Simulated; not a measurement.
# SiRh (Pm-3m): Grüneisen parameters

Wanted: mode Grüneisen parameters of SiRh (Pm-3m).

Calculated with an electronic-structure code; DFT PBEsol, scalar-relativistic, plane waves, PAW; PAW set soft_1.

This is a report of a sequence of runs, with most program output left out.

## 1. The structure

Symmetry: Pm-3m, No. 221, cubic system. The conventional cell has a = 2.947 Å, b = 2.947 Å, c = 2.947 Å, α = 90.00°, β = 90.00°, γ = 90.00°. Nearest to Si lie 8 Rh at 2.55 Å. Rh has 8 Si at 2.55 Å nearest. Farther neighbours are not listed.

## 2. The dispersion

The cell comes from relaxations at this level that are not shown. Stability and thermal properties need the whole zone. Linear response on a 4×4×4 q mesh gives force constants as far as a supercell of that size would.

The input, input.yaml:

```yaml
crystal:
  lattice:
    - [2.9472507572, 0.0, 0.0]
    - [0.0, 2.9472507572, 0.0]
    - [0.0, 0.0, 2.9472507572]
  atoms:
    - { symbol: Si, position: [0.5, 0.5, 0.5] }
    - { symbol: Rh, position: [0.0, 0.0, 0.0] }
kpoints:
  mp_grid: { grid: [16, 16, 16] }
hamiltonian:
  xc: pbesol
  pseudopotentials: { kind: paw, paw: { folder: soft_1 }, xc_functional: pbe }
scf:
  occupations: { method: methfessel_paxton, width: 0.2 }
output:
  eigenvalues: true
phonons:
  method: dfpt
  qmesh: [4, 4, 4]
  temperatures: { t_max: 1000, t_step: 50 }
  qpath:
    path:
      - [[0.0, 0.0, 0.0], [0.0, 0.5, 0.0], [0.5, 0.5, 0.0], [0.0, 0.0, 0.0], [0.5, 0.5, 0.5], [0.0, 0.5, 0.0]]
      - [[0.5, 0.5, 0.5], [0.5, 0.5, 0.0]]
    npoints: 10
```

Command:

```bash
> dft run input.yaml --threads 4 --pin off --max-ram 10240MiB --backend cpu --events-out ev --progress --plain --runs-dir out
```

Wall time 5.2 min (4 threads of Arm Neoverse V1, shared host); peak memory 2.2 GiB.

This step gave:

```
volume per atom                                         : 12.80 Å³
gap on the k-mesh                                       : 0 eV
sum-rule residual before enforcement                    : 5.18e-5 eV/Å²
lowest frequency on the path                            : -117.0 cm⁻¹
point group                                             : m-3m
highest frequency on the path or at a solved wavevector : 355 cm⁻¹
highest optical mode at the zone centre (no LO-TO term) : 195.3 cm⁻¹
lowest optical zone-centre mode                         : 195.3 cm⁻¹
lowest mode on the q mesh (acoustic modes at Γ apart)   : -117.0 cm⁻¹
```

Frequencies (cm⁻¹) solved at each irreducible wavevector; negative means imaginary. Frequencies by wavevector, by row:

```csv
q in reciprocal lattice units,star,mode 1,mode 2,mode 3,mode 4,mode 5,mode 6
0 0 0,1,0,0,0,195.3,195.3,195.3
0 0 0.25,6,-10.8,61.2,61.2,217.2,217.2,267.8
0 0 -0.5,3,58.2,58.2,111.5,243.5,243.5,355
0 0.25 0.25,12,-91.1,11.4,76.2,213.8,228.6,298.7
0 0.25 -0.5,12,-40,70.6,116.9,212.9,251.6,306.6
0 -0.5 -0.5,3,79.2,79.2,82.7,183.5,244.7,244.7
0.25 0.25 0.25,8,-117,-117,7.8,242.7,242.7,270.5
0.25 0.25 -0.5,12,-86.8,69.9,123.3,222.6,261.3,288
0.25 -0.5 -0.5,6,65.7,93.6,93.6,235.5,266.4,266.4
-0.5 -0.5 -0.5,1,115.1,115.1,115.1,284.9,284.9,284.9
```

Symmetry leaves 10 wavevectors to solve. The lowest mode among them, the acoustic zeros apart, lies at q = (0.25, 0.25, 0.25) and is imaginary, 117.0i cm⁻¹, so the energy falls along it.

## 3. Relaxing at another volume, volume ratio 0.97

The volume is scaled by 0.97 and held; symmetry leaves nothing to relax, so this is a single point. The modes can then be followed against volume.

input.yaml, the sections that differ from step 2:

```yaml
crystal:
  lattice:
    - [2.917478512, 0.0, 0.0]
    - [0.0, 2.917478512, 0.0]
    - [0.0, 0.0, 2.917478512]
  atoms:
    - { symbol: Si, position: [0.5, 0.5, 0.5] }
    - { symbol: Rh, position: [0.0, 0.0, 0.0] }
output:
  forces: true
  stress: true
  eigenvalues: true
# kpoints, hamiltonian, scf: as in step 2
# phonons: removed
```

The job ended after 1.1 s (4 threads; peak memory 0.34 GiB; 3.8 s of CPU time).

This step gave:

```yaml
pressure: 7.709 GPa
volume_per_atom: 12.42 Å³
```

The run ends at a pressure of 7.71 GPa.

## 4. Phonons at the other volume, volume ratio 0.97

The phonons are repeated at this volume on the same k and q meshes.

input.yaml, the sections that differ from step 3:

```yaml
output:
  eigenvalues: true
phonons:
  method: dfpt
  qmesh: [4, 4, 4]
  temperatures: { t_max: 1000, t_step: 50 }
  qpath:
    path:
      - [[0.0, 0.0, 0.0], [0.0, 0.5, 0.0], [0.5, 0.5, 0.0], [0.0, 0.0, 0.0], [0.5, 0.5, 0.5], [0.0, 0.5, 0.0]]
      - [[0.5, 0.5, 0.5], [0.5, 0.5, 0.0]]
    npoints: 10
# crystal, kpoints, hamiltonian, scf: as in step 3
```

Wall time 5.1 min (4 threads); peak memory 2.1 GiB; 20 min of CPU time.

This step gave:

| Item | Value |
| --- | --- |
| sum-rule residual before enforcement | 1.12e-4 eV/Å² |
| highest frequency on the path or at a solved wavevector | 376.2 cm⁻¹ |
| highest optical mode at the zone centre (no LO-TO term) | 220.4 cm⁻¹ |
| lowest optical zone-centre mode | 220.4 cm⁻¹ |

Frequencies (cm⁻¹) solved at each irreducible wavevector; negative means imaginary. Frequencies by wavevector, by row:

```csv
q in reciprocal lattice units,star,mode 1,mode 2,mode 3,mode 4,mode 5,mode 6
0 0 0,1,0,0,0,220.4,220.4,220.4
0 0 0.25,6,42.2,69.5,69.5,239.2,239.2,289.8
0 0 -0.5,3,70.5,70.5,127.3,263.2,263.2,376.2
0 0.25 0.25,12,-93.8,46.2,85.8,235.1,254,318.4
0 0.25 -0.5,12,-26.5,82.4,125.2,233.7,274.8,329.3
0 -0.5 -0.5,3,79.8,79.8,92.9,206.2,272.8,272.8
0.25 0.25 0.25,8,-117,-117,33.2,263.7,263.7,292.6
0.25 0.25 -0.5,12,-78.9,78.6,131,247.2,280.9,310.7
0.25 -0.5 -0.5,6,82.5,102.9,102.9,256.1,289,289
-0.5 -0.5 -0.5,1,129.9,129.9,129.9,304.4,304.4,304.4
```

The highest optical mode at the zone centre (no LO-TO term) is 220.4 cm⁻¹, +25.1 cm⁻¹ against the base run.

## 5. Relaxing at another volume, volume ratio 1.03

The volume is scaled by 1.03 and held; symmetry leaves nothing to relax, so this is a single point. The modes can then be followed against volume.

input.yaml, the sections that differ from step 4:

```yaml
crystal:
  lattice:
    - [2.9764333557, 0.0, 0.0]
    - [0.0, 2.9764333557, 0.0]
    - [0.0, 0.0, 2.9764333557]
  atoms:
    - { symbol: Si, position: [0.5, 0.5, 0.5] }
    - { symbol: Rh, position: [0.0, 0.0, 0.0] }
output:
  forces: true
  stress: true
  eigenvalues: true
# kpoints, hamiltonian, scf: as in step 4
# phonons: removed
```

Run time: 1.2 s. Hardware: 4 threads; peak memory 0.34 GiB.

Numbers from this step:

* pressure: -6.481 GPa
* volume per atom: 13.18 Å³

The run ends at a pressure of -6.48 GPa.

## 6. Phonons at the other volume, volume ratio 1.03

input.yaml, as its differences from that of step 5:

```diff
@@ -16,4 +16,11 @@
 output:
-  forces: true
-  stress: true
   eigenvalues: true
+phonons:
+  method: dfpt
+  qmesh: [4, 4, 4]
+  temperatures: { t_max: 1000, t_step: 50 }
+  qpath:
+    path:
+      - [[0.0, 0.0, 0.0], [0.0, 0.5, 0.0], [0.5, 0.5, 0.0], [0.0, 0.0, 0.0], [0.5, 0.5, 0.5], [0.0, 0.5, 0.0]]
+      - [[0.5, 0.5, 0.5], [0.5, 0.5, 0.0]]
+    npoints: 10
```

Run time: 5.3 min. Hardware: 4 threads; peak memory 2.2 GiB; 20 min of CPU time.

Numbers from this step:

* sum-rule residual before enforcement: 4.28e-5 eV/Å²
* lowest frequency on the path: -116.9 cm⁻¹
* highest frequency on the path or at a solved wavevector: 335 cm⁻¹
* highest optical mode at the zone centre (no LO-TO term): 170.5 cm⁻¹
* lowest optical zone-centre mode: 170.5 cm⁻¹
* lowest mode on the q mesh (acoustic modes at Γ apart): -116.9 cm⁻¹

The highest optical mode at the zone centre (no LO-TO term) is 170.5 cm⁻¹, -24.8 cm⁻¹ against the base run.

## 7. Grüneisen parameters

The Grüneisen parameter of a mode is minus the logarithmic change of its frequency with volume, −d ln ω / d ln V; weighted by heat capacity it gives the expansion.

This step gave:

| Item | Value |
| --- | --- |
| bulk modulus | 236.4 GPa |

Phonon branches along the path, in cm⁻¹:

```csv
point,branch 1,branch 2,branch 3,branch 4,branch 5,branch 6
Γ,0,0,0,195,195,195
halfway,-11,61,61,217,217,268
X,58,58,112,244,244,355
halfway,-40,71,117,213,252,307
M,79,79,83,184,245,245
halfway,-91,11,76,214,229,299
Γ,0,0,0,195,195,195
halfway,-117,-117,8,243,243,270
R,115,115,115,285,285,285
halfway,-87,70,123,223,261,288
X,58,58,112,244,244,355
jump to R,115,115,115,285,285,285
halfway,66,94,94,236,266,266
M,79,79,83,184,245,245
```

The same for volume x 0.97:

```csv
point,branch 1,branch 2,branch 3,branch 4,branch 5,branch 6
Γ,0,0,0,220,220,220
X,70,70,127,263,263,376
M,80,80,93,206,273,273
Γ,0,0,0,220,220,220
R,130,130,130,304,304,304
X,70,70,127,263,263,376
R,130,130,130,304,304,304
M,80,80,93,206,273,273
```

The same for volume x 1.03:

```csv
point,branch 1,branch 2,branch 3,branch 4,branch 5,branch 6
Γ,0,0,0,170,170,170
X,45,45,99,224,224,335
M,72,78,78,161,218,218
Γ,0,0,0,170,170,170
R,100,100,100,266,266,266
X,45,45,99,224,224,335
R,100,100,100,266,266,266
M,72,78,78,161,218,218
```

## 8. Summary of results

```
bulk modulus : 236 GPa
```

**Reading.** No expansion is given, because modes are imaginary at one volume or more. The highest optical mode at Γ goes from 220 to 170 cm⁻¹ as the cell grows, a Grüneisen parameter of 4.28. Branches are matched by rank, so values near crossings are rough. With no gap, or one that is small against the smearing, the frequencies hang on the k mesh and the smearing, most of all near Kohn anomalies. The phonon runs are without spin polarisation, although the cell has an odd electron count. The PAW files were made for PBE and serve the other functionals too.

[Logs are printed without paths, hosts, clocks, repeated set-up lines and the standing remarks that a program may print on its own settings, such as how far it seeks lower states.]

[Hosts, paths, dates, database ids (printed as entryN), source tags and the programs' standing remarks are cut or masked in the printed files.]
